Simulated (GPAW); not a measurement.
Cl (Cmce), treated twice.

```
Cl
1.0
     3.14500   -2.25000    0.00000
     3.14500    2.25000    0.00000
     0.00000    0.00000    8.21000
Cl
4
Cartesian
  3.1450 -1.6650 0.8210
  3.1450 -0.5850 4.9260
  3.1450 1.6650 7.3890
  3.1450 0.5850 3.2840
```

The cell and positions come from the Crystallography Open Database and are kept as given unless a step says otherwise.

The first (GPAW, G0W0 on PBE, PAW, 4×4×2 mesh, 87 bands, screening to 48 eV, Godby-Needs plasmon pole) moved the gap on the mesh from 2.49 eV to 5.64 eV.

**Question.** What gap does the second give (GPAW, G0W0 on PBE, extrapolated in the cutoff, PAW, 4×4×2 mesh, screening to 80 eV, Godby-Needs plasmon pole)?

5.74 eV, that is +0.10 eV from the first. 

These stock PAW sets were not made for GW.

In the G0W0, extrapolated in the cutoff run levels were corrected at 2 k points alone, so a gap called «on the mesh» is the least over those, and an edge elsewhere would be missed.

Measured cost of this study's runs, whether or not they are used above (GPAW, PBE, Cl, 4 atoms, cutoff 450 eV), all on 4 MPI ranks of Arm Neoverse V1, shared host:

| run | k-mesh | bands | screening cutoff | frequencies | wall time |
| --- | --- | --- | --- | --- | --- |
| SCF | 6×6×4 | – | – | – | 21 s |
| states at fixed density | 4×4×2 | 198 | – | – | 67 s |
| G0W0 | 4×4×2 | 87 | 48 eV | plasmon pole | 28 s |
| G0W0 | 4×4×2 | – | 80 eV | plasmon pole | 98 s |

Each time is that of one step. Some steps read the files of earlier runs, which need not all be listed here.

[Paths, hosts, dates, memory and timing lines, banners, echoed tables and standing remarks are left out of the program output.]

[Logs are printed without paths, hosts, clocks, repeated set-up lines and the standing remarks that a program may print on its own settings, such as how far it seeks lower states.]

[Runs of the session that timed out or met a known fault of the program may be left out.]

[Hosts, paths, dates, database ids (printed as entryN), source tags and the programs' standing remarks are cut or masked in the printed files.]
